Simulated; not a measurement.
Two G0W0 runs on GaS (layers cut from the bulk crystal).

The cell holds 8 atoms: 4 S and 4 Ga. Cell: a = 3.593 Å, b = 3.593 Å, c = 47.900 Å, α = 90.0°, β = 90.0°, γ = 120.0°. It derives from GaS. Regions: layer 1, 4 atoms (2 S and 2 Ga); layer 2, 4 atoms (2 S and 2 Ga). Vacuum lies along c.

```xyz
8
Lattice="3.5927 0.0000 0.0000 -1.7963 3.1114 0.0000 0.0000 0.0000 47.9000" Properties=species:S:1:pos:R:3
S     1.7963    1.0371   17.7686
Ga    0.0000    2.0742   18.8604
Ga    0.0000    2.0742   21.3098
S     1.7963    1.0371   22.3975
S     0.0000    2.0742   25.5025
Ga    1.7963    1.0371   26.5902
Ga    1.7963    1.0371   29.0396
S     0.0000    2.0742   30.1314
```

The structure was relaxed with PBE-D3(BJ). The runs that relaxed it are not among those shown.

The first (start PBE, 6×6×1 mesh, 429 empty bands, screening to 50 eV, PAW set soft_1 files; 4 threads of Arm Neoverse V2, shared host) gave, on its mesh: starting gap 2.11 eV, G0W0 gap 3.03 eV, mean of 1 + 4πα/V (set by the cell height) 2.37, 4.3 min.

The second changes empty bands from 429 to 180 and screening cutoff (eV) from 50.0 to 28. What does it give?

It gave: starting gap 2.11 eV, G0W0 gap 2.95 eV, mean of 1 + 4πα/V (set by the cell height) 2.37, 82 s. The G0W0 gap moves by −0.07 eV, +0.00 eV from the start and −0.07 eV from the correction. Σc changes by +0.25 eV at the valence top and +0.18 eV at the conduction bottom, and Σx − Vxc between them by +0.0002 eV.

Limits: not at the basis limit; coarse mesh for a sheet; no spin-orbit coupling.

[Paths, hosts, dates, memory and timing lines, banners, echoed tables and standing remarks are left out of the program output.]

[Logs are printed without paths, hosts, clocks, repeated set-up lines and the standing remarks that a program may print on its own settings, such as how far it seeks lower states.]

[Runs of the session that timed out or met a known fault of the program may be left out.]

[Cells called generated may have been cut or substituted from an entry of the Crystallography Open Database or the Materials Project.]

[Hosts, paths, dates, database ids (printed as entryN), source tags and the programs' standing remarks are cut or masked in the printed files.]
